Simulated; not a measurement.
# Li2CdCl4 (Imma) as a reference phase

Aim: the relaxed structure and energy per atom of Li2CdCl4 (Imma), a reference for formation energies.

Method: plane-wave PAW DFT, PBEsol; relaxation of a reference phase for chemical potentials; PAW set soft_1.

## (1) The structure

The structure is orthorhombic, space group Imma (No. 74). Conventional cell: a = 7.457 Å, b = 7.664 Å, c = 10.506 Å, α = 90.00°, β = 90.00°, γ = 90.00°. Li has 4 Cl at 2.38 to 2.41 Å nearest. Nearest to Li lie 6 Cl at 2.57 to 2.58 Å. Cd has 6 Cl at 2.59 to 2.66 Å nearest. Nearest to Cl lie 3 Li at 2.38 to 2.58 Å and 1 Cd at 2.59 Å. Cl has 2 Li at 2.41 to 2.57 Å and 2 Cd at 2.66 Å nearest. Farther neighbours and most contacts between anions are not listed.

## (2) Reference phase

Lattice and positions are set free, within the symmetry that the program keeps.

File pbesol/input.yaml:

```yaml
crystal:
  lattice:
    - [-3.7282794, 3.8319047, 5.2529342]
    - [3.7282794, -3.8319047, 5.2529342]
    - [3.7282794, 3.8319047, -5.2529342]
  atoms:
    - { symbol: Li, position: [0.88775131, 0.13775131, 0.75] }
    - { symbol: Li, position: [0.5, 0.0, 0.0] }
    - { symbol: Li, position: [0.5, 0.5, 0.5] }
    - { symbol: Li, position: [0.11224869, 0.86224869, 0.25] }
    - { symbol: Cd, position: [0.5, 0.5, 0.0] }
    - { symbol: Cd, position: [0.0, 0.5, 0.5] }
    - { symbol: Cl, position: [0.27034864, 0.25350381, 0.01684483] }
    - { symbol: Cl, position: [0.74505047, 0.24784777, 0.0027973] }
    - { symbol: Cl, position: [0.73665898, 0.25350381, 0.48315517] }
    - { symbol: Cl, position: [0.74505047, 0.74225317, 0.4972027] }
    - { symbol: Cl, position: [0.25494953, 0.25774683, 0.5027973] }
    - { symbol: Cl, position: [0.26334102, 0.74649619, 0.51684483] }
    - { symbol: Cl, position: [0.25494953, 0.75215223, 0.9972027] }
    - { symbol: Cl, position: [0.72965136, 0.74649619, 0.98315517] }
basis:
  ecutwfc: 420
  xc_grid: 2
hamiltonian:
  xc: pbesol
  pseudopotentials: { kind: paw, paw: { folder: soft_1 }, xc_functional: pbe }
kpoints:
  mp_grid: { grid: [5, 5, 5] }
scf:
  occupations: { method: fermi_dirac, width: 0.01 }
  max_iter: 150
output:
  forces: true
  stress: true
relax:
  f_tol: 0.01
  max_steps: 60
  cell: {}
checkpoint:
  write: "../pbesol.run"
  compress: false
  write_wavefunctions: false
  write_every: 100000
```

On the command line:

```bash
$ dft run input.yaml --threads 4 --pin off --max-ram 15073MiB --backend cpu --events-out ev --progress --plain --runs-dir out
```

Numbers of over 12 decimals in the logs are rounded to 6 here.

The program printed:

```text
[... repeated set-up lines and file paths are left out, and long positions are rounded to six places ...]
Engine: dft, x86_64-unknown-linux-gnu
Pseudopotentials: kind: paw
Pseudopotential: Li, paw, valence charge 3, recommended cutoff 420 eV (normal), soft_1/Li.paw
Pseudopotential: Cd, paw, valence charge 20, recommended cutoff 420 eV (normal), soft_1/Cd.paw
Pseudopotential: Cl, paw, valence charge 7, recommended cutoff 420 eV (normal), soft_1/Cl.paw
Functional definition: PBEsol
  exchange = pbesol_x
  correlation = pbesol_c
Crystal: 14 atoms, lattice volume = 300.182 Å³
Basis set: ecut = 420 eV, 5897 PW (Γ), exchange–correlation on 108×108×108 points (8 copies of the dense FFT grid, shifted against one another)
Bands: 68, of which v1, the nominal top of the filled ones, is band 54 counted from 1 (53 counted from 0)
Symmetry: 8 space group operations
Space group: Imma (ITA 74), of the structure as read, at distance tolerance 6.7e-5 Å
k-points: 27 of 125
Non-local potential: Li, projectors of the file, l = 0: 3, l = 1: 2, l = 2: 1
Non-local potential: Cd, projectors of the file, l = 0: 3, l = 1: 2, l = 2: 2, l = 3: 1
Non-local potential: Cl, projectors of the file, l = 0: 2, l = 1: 2, l = 2: 1
PAW form: soft (Blöchl's): semilocal exchange-correlation on the pseudo side does not see the compensation charge
PAW frozen core: Cd, regenerated for the run's functional, and the local potential with it (the file was generated under x = pbe(κ = 0.804, μ = 0.219515), c = pbe(β = 0.066725))
PAW frozen core: Cl, regenerated for the run's functional, and the local potential with it (the file was generated under x = pbe(κ = 0.804, μ = 0.219515), c = pbe(β = 0.066725))
PAW one-centre angular grid: Li, 110 points (default); XC on 64 Gauss nodes
PAW one-centre angular grid: Cd, 590 points (default); XC on 64 Gauss nodes
PAW one-centre angular grid: Cl, 110 points (default); XC on 64 Gauss nodes
Initial density: superposition of atomic densities (chi_scale 0.1, normalization cell, long waves kept (reshape's long-wave potential 0.21 eV rms))
Initial wavefunctions: pseudopotential atomic-orbital guess
Functional: x = pbesol(κ = 0.804, μ = 0.123457), c = pbesol(β = 0.046)
SCF iter   1: F=—  HF=-25696.083972 eV  |F-HF|=—  |Δ(HF+E_count)|=         —  Δρ=7.66e-2  dr2=2.26e1  ethr=3.10e-3  ⟨swp⟩=9.2  Hψ=8889  notcnv=0  defer=34
preconditioner: auto → Resta (q_TF=auto, 2.301 Å⁻¹)  ε∞=3.2  [insulator: Δε(μ)=2.529 eV  Ē_g=13.356 eV  σ=0.010 eV  W_gap=1.00  n_scr=58 (ndim 8)  ℏωp=19.6 eV  f_vac=0.008  D(μ)=0.00/eV (n_scr^D=0)  ε∞_Penn≈3.2]
SCF iter   2: F=—  HF=-25688.192998 eV  |F-HF|=—  |Δ(HF+E_count)|=    7.89e0  Δρ=1.65e-2  dr2=1.23e0  ethr=3.10e-3  ⟨swp⟩=5.0  Hψ=4215  notcnv=0  defer=181
SCF iter   3: F=—  HF=-25687.846819 eV  |F-HF|=—  |Δ(HF+E_count)|=   3.46e-1  Δρ=7.31e-3  dr2=1.84e-1  ethr=1.14e-3  ⟨swp⟩=3.0  Hψ=3396  notcnv=0  defer=181
SCF iter   4: F=—  HF=-25687.819723 eV  |F-HF|=—  |Δ(HF+E_count)|=   2.71e-2  Δρ=1.48e-3  dr2=1.16e-2  ethr=1.70e-4  ⟨swp⟩=3.0  Hψ=3835  notcnv=0  defer=181
SCF iter   5: F=—  HF=-25687.823229 eV  |F-HF|=—  |Δ(HF+E_count)|=   3.51e-3  Δρ=4.85e-4  dr2=1.23e-3  ethr=1.07e-5  ⟨swp⟩=3.1  Hψ=2685  notcnv=0  defer=181
SCF iter   6: F=—  HF=-25687.824750 eV  |F-HF|=—  |Δ(HF+E_count)|=   1.52e-3  Δρ=1.25e-4  dr2=6.79e-5  ethr=1.13e-6  ⟨swp⟩=3.9  Hψ=3290  notcnv=0  defer=181
SCF iter   7: F=—  HF=-25687.824749 eV  |F-HF|=—  |Δ(HF+E_count)|=   8.89e-7  Δρ=4.05e-5  dr2=7.03e-6  ethr=6.29e-8  ⟨swp⟩=2.1  Hψ=3018  notcnv=0  defer=181
SCF iter   8: F=—  HF=-25687.824754 eV  |F-HF|=—  |Δ(HF+E_count)|=   4.62e-6  Δρ=1.18e-5  dr2=7.72e-7  ethr=6.51e-9  ⟨swp⟩=2.0  Hψ=2596  notcnv=0  defer=181
SCF iter   9: F=-25687.824754 eV  HF=-25687.824754 eV  |F-HF|=2.58e-8  |Δ(HF+E_count)|=   8.65e-7  Δρ=3.56e-6  dr2=6.44e-8  ethr=9.26e-11  ⟨swp⟩=5.1  Hψ=6646  notcnv=0
SCF 1 converged in 9 iterations: F = -25687.824754 eV  dr2 = 6.44e-8
  greatest PAW one-centre occupation: 1.000 electrons in one spin orbital (limit 2), on the Cd atom at site 5 (counted from 0), in its partial waves of l = 0
relax step   1: F+E_penalty+E_count = -25687.82475447 eV  Δ(F+E_penalty+E_count) = +0.000e0 eV  max|allowed force component| = 1.524e-1 eV/Å  Δτ_max = 0.0000 Å  P = -0.881 GPa  Ω = 300.182 Å³  (9 SCF iters, dr2 threshold 1.00e-7 eV, accepted)
[... the SCF cycles and remarks between the steps are left out from here to the last step ...]
relax step   2: F+E_penalty+E_count = -25687.84426382 eV  Δ(F+E_penalty+E_count) = -1.951e-2 eV  max|allowed force component| = 9.991e-2 eV/Å  Δτ_max = 0.0263 Å  P = +0.266 GPa  Ω = 294.325 Å³  energy of the carried Pulay correction = +3.786e-4 eV  (5 SCF iters, dr2 threshold 1.40e-6 eV, accepted)
relax step   3: F+E_penalty+E_count = -25687.84917285 eV  Δ(F+E_penalty+E_count) = -4.909e-3 eV  max|allowed force component| = 1.572e-2 eV/Å  Δτ_max = 0.0142 Å  P = -0.015 GPa  Ω = 294.822 Å³  energy of the carried Pulay correction = +3.460e-4 eV  (4 SCF iters, dr2 threshold 6.24e-7 eV, accepted)
relax step   4: F+E_penalty+E_count = -25687.84946069 eV  Δ(F+E_penalty+E_count) = -2.878e-4 eV  max|allowed force component| = 7.701e-3 eV/Å  Δτ_max = 0.0074 Å  P = -0.010 GPa  Ω = 294.675 Å³  energy of the carried Pulay correction = +3.556e-4 eV  (5 SCF iters, dr2 threshold 1.54e-8 eV, accepted)
Basis set: ecut = 420 eV, 5765 PW (Γ), exchange–correlation on 100×100×100 points (8 copies of the dense FFT grid, shifted against one another)
Initial wavefunctions: pseudopotential atomic-orbital guess (no wavefunctions were taken with the density)
iter 1 solved again at ethr=1.29e-6 eV; its pass at ethr=3.10e-3 eV (dr2=1.39e-3 eV) is discarded
SCF iter   1: F=—  HF=-25687.849209 eV  |F-HF|=—  |Δ(HF+E_count)|=         —  Δρ=1.69e-5  dr2=1.85e-7  ethr=1.29e-6  ⟨swp⟩=8.0  Hψ=14346  notcnv=0  defer=1
eigensolver tolerance schedule: the retry pair's looser diagonalisation over-reported the residual by 7536.84 of it (diagonalisation noise at an unbounded share of the residual, at the tolerance the schedule requests for it); [...]
SCF iter   2: F=—  HF=-25687.849102 eV  |F-HF|=—  |Δ(HF+E_count)|=   1.07e-4  Δρ=8.36e-6  dr2=5.11e-8  ethr=1.71e-10  ⟨swp⟩=3.3  Hψ=4444  notcnv=0  defer=1
SCF iter   3: F=—  HF=-25687.849103 eV  |F-HF|=—  |Δ(HF+E_count)|=   4.05e-8  Δρ=3.20e-6  dr2=8.14e-9  ethr=4.73e-11  ⟨swp⟩=2.4  Hψ=2770  notcnv=0  defer=1
SCF iter   4: F=—  HF=-25687.849103 eV  |F-HF|=—  |Δ(HF+E_count)|=   9.37e-9  Δρ=4.98e-7  dr2=4.17e-10  ethr=7.54e-12  ⟨swp⟩=2.0  Hψ=2554  notcnv=0  defer=1
SCF iter   5: F=-25687.849103 eV  HF=-25687.849103 eV  |F-HF|=1.06e-10  |Δ(HF+E_count)|=  2.00e-10  Δρ=1.56e-7  dr2=8.12e-11  ethr=1.00e-12  ⟨swp⟩=5.0  Hψ=6182  notcnv=0
SCF 5 converged in 5 iterations: F = -25687.849103 eV  dr2 = 8.12e-11
relax step   5: F+E_penalty+E_count = -25687.84910254 eV  Δ(F+E_penalty+E_count) = +3.582e-4 eV  max|allowed force component| = 7.677e-3 eV/Å  Δτ_max = 0.0000 Å  P = -0.010 GPa  Ω = 294.675 Å³  stress off target by 3.36e-2 GPa  SCF on the basis re-selected at this cell (its energy is not comparable with the rows above)  (5 SCF iters)
basis re-selected at this cell: Δ(F+E_penalty+E_count) = +3.582e-4 eV, ΔP = +0.000 GPa vs the last step (what re-selecting the basis moved, of the pressure what is left beyond the Pulay correction that the steps carried, after the strain that the cell walked [...]
SCF converged after 5 iterations
Free energy (F): -25687.849103 eV
Harris-Foulkes:  -25687.849103 eV  (|F-HF|=1.06e-10)
Internal energy: -25687.849103 eV  (E = F + TS)
E sigma→0 (E₀):  -25687.849103 eV
Fermi energy:    4.423793 eV
--- Per-component energies (eV) ---
  E_band       = -1607.453243
  E_kinetic    = 2167.794650
  E_local      = -12183.224183  (includes V_loc(G=0)·N_el)
  E_nonlocal   = 425.535944
  E_hartree    = 5279.231058
  E_xc         = -1197.423160
  E_vxc        = -1365.569980  (∫ρ·V_xc dr)
  E_paw        = -13286.757863  (= ΣΔE_a)
  E_vpaw       = -1210.454133  (= ΣTr[D̂ρ^β])
  E_aug_tail   = 0.002509  (compensation charges beyond the density's cutoff)
  E_ewald      = -6894.319436
  E_core_change = 1.311379  (= ΣΔE_core)
  E_smearing   = -0.000000  (= −TS)
  E_closure    = -0.000000  (closes the sum)
  Σ components = -25687.849103   (vs F -25687.849103, Δ=0.00e0)
--- Forces (eV/Å), atoms counted from 1 ---
  atom   1  Li    -0.00000000    -0.00000000     0.00767671
  atom   2  Li    -0.00000000     0.00000000    -0.00000000
  atom   3  Li    -0.00000000    -0.00000000    -0.00000000
  atom   4  Li     0.00000000     0.00000000    -0.00767671
  atom   5  Cd     0.00000000     0.00000000     0.00000000
  atom   6  Cd     0.00000000    -0.00000000     0.00000000
  atom   7  Cl    -0.00000000     0.00197944    -0.00361216
  atom   8  Cl     0.00490687     0.00000000    -0.00008593
  atom   9  Cl    -0.00000000    -0.00197944    -0.00361216
  atom  10  Cl    -0.00490687    -0.00000000    -0.00008593
  atom  11  Cl     0.00490687     0.00000000     0.00008593
  atom  12  Cl     0.00000000     0.00197944     0.00361216
  atom  13  Cl    -0.00490687    -0.00000000     0.00008593
  atom  14  Cl     0.00000000    -0.00197944     0.00361216
  max |Σ_I F_I| component: 2.17e-18 eV/Å
--- Stress (GPa, compression-positive) ---
       -0.028066       0.000000       0.000000
        0.000000      -0.033621      -0.000000
        0.000000      -0.000000       0.032198
  P = ⅓ Tr σ = -0.0098 GPa (-0.098 kbar)
--- Relaxed structure (4 steps of the walk, 4 accepted, 1 SCFs on fresh bases) ---
  F+E_penalty+E_count = -25687.84910254 eV   max|allowed force component| = 7.677e-3 eV/Å   (the final SCF, on the basis selected at the relaxed cell)
  cell:  # Å, volume = 294.6750 Å³
    - [-3.694074, 3.811520, 5.232143]
    - [3.694074, -3.811520, 5.232143]
    - [3.694074, 3.811520, -5.232143]
  atoms:
    - { symbol: Li, position: [0.891454, 0.141454, 0.75] }
    - { symbol: Li, position: [0.5, 0.0, 2.7755575615628914e-17] }
    - { symbol: Li, position: [0.5, 0.500000, 0.5] }
    - { symbol: Li, position: [0.108546, 0.858546, 0.250000] }
    - { symbol: Cd, position: [0.500000, 0.500000, 0] }
    - { symbol: Cd, position: [0, 0.500000, 0.500000] }
    - { symbol: Cl, position: [0.273680, 0.255084, 0.018596] }
    - { symbol: Cl, position: [0.746063, 0.249334, 0.003270] }
    - { symbol: Cl, position: [0.736488, 0.255084, 0.481404] }
    - { symbol: Cl, position: [0.746063, 0.742793, 0.496730] }
    - { symbol: Cl, position: [0.253937, 0.257207, 0.503270] }
    - { symbol: Cl, position: [0.263512, 0.744916, 0.518596] }
    - { symbol: Cl, position: [0.253937, 0.750666, 0.996730] }
    - { symbol: Cl, position: [0.726320, 0.744916, 0.981404] }
```

Run time: 29 s. Hardware: 4 threads of Intel Xeon Platinum 8488C (Sapphire Rapids), shared host; peak memory 1.1 GiB.

The steps of the relaxation:

| step | energy less that of the first step (eV) | largest force component (eV/Å) | pressure (GPa) | volume (Å³) |
| --- | --- | --- | --- | --- |
| 1 | 0.0000 | 0.1524 | -0.88 | 300.18 |
| 2 | -0.0195 | 0.0999 | 0.27 | 294.33 |
| 3 | -0.0244 | 0.0157 | -0.02 | 294.82 |
| 4 | -0.0247 | 0.0077 | -0.01 | 294.68 |
| 5* | -0.0243 | 0.0077 | -0.01 | 294.68 |

Relaxation steps marked * repeat the geometry before them on a plane-wave basis chosen anew for their cell, so energy and pressure can jump there.

The run keeps the 8 symmetry operations that it works with, so distortions that break them were not tested.

| conventional cell, symmetrised | before | after | change |
| --- | --- | --- | --- |
| a (Å) | 7.457 | 7.388 | -0.9 % |
| b (Å) | 7.664 | 7.623 | -0.5 % |
| c (Å) | 10.506 | 10.464 | -0.4 % |
| volume (Å³/atom) | 21.44 | 21.05 | -1.8 % |

The atoms that moved most (Å, as changes of fractional coordinates times the final cell):

| atom | dx | dy | dz | length |
| --- | --- | --- | --- | --- |
| Li4 | 0.000 | 0.000 | -0.039 | 0.039 |
| Li1 | 0.000 | 0.000 | 0.039 | 0.039 |
| Cl12 | 0.000 | 0.013 | -0.017 | 0.021 |
| Cl14 | 0.000 | -0.013 | -0.017 | 0.021 |
| Cl9 | 0.000 | -0.013 | 0.017 | 0.021 |
| Cl7 | 0.000 | 0.013 | 0.017 | 0.021 |
| Cl13 | -0.003 | 0.000 | -0.011 | 0.011 |
| Cl8 | 0.003 | 0.000 | 0.011 | 0.011 |

The relaxed structure:

```
Li Cd Cl
1.0
    -3.69407    3.81152    5.23214
     3.69407   -3.81152    5.23214
     3.69407    3.81152   -5.23214
Li Cd Cl
4 2 8
Direct
  0.89145 0.14145 0.75000
  0.50000 0.00000 0.00000
  0.50000 0.50000 0.50000
  0.10855 0.85855 0.25000
  0.50000 0.50000 0.00000
  0.00000 0.50000 0.50000
  0.27368 0.25508 0.01860
  0.74606 0.24933 0.00327
  0.73649 0.25508 0.48140
  0.74606 0.74279 0.49673
  0.25394 0.25721 0.50327
  0.26351 0.74492 0.51860
  0.25394 0.75067 0.99673
  0.72632 0.74492 0.98140
```

Numbers from this step:

```yaml
energy_per_atom_on_the_program_s_zero: -1834.8464 eV
```

The relaxation ends with a largest force component of 0.0077 eV/Å and a pressure of -0.01 GPa.

## (3) What came out

- formation energy from Li (bcc), Cd (hcp) and Cl (Cl2 molecule): -1.564 eV/atom
- volume per atom, start and end: 21.44 and 21.05 Å³
- cell vectors at the end, lengths: 7.453, 7.453, 7.453 Å

**Reading.** The cell shrank by 1.8 % in volume. From the first step to the last the energy fell by 0.024 eV, across changes of basis, and the largest move was 0.039 Å (Li4 and 1 other atom alike). The energy per atom is on the program's own zero and has a meaning only in differences between runs alike.

[Logs are printed without paths, hosts, clocks, repeated set-up lines and the standing remarks that a program may print on its own settings, such as how far it seeks lower states.]

[Elemental Th, Pa, Ac and Ra were run at their measured lattice, without relaxation.]

[Hosts, paths, dates, database ids (printed as entryN), source tags and the programs' standing remarks are cut or masked in the printed files.]
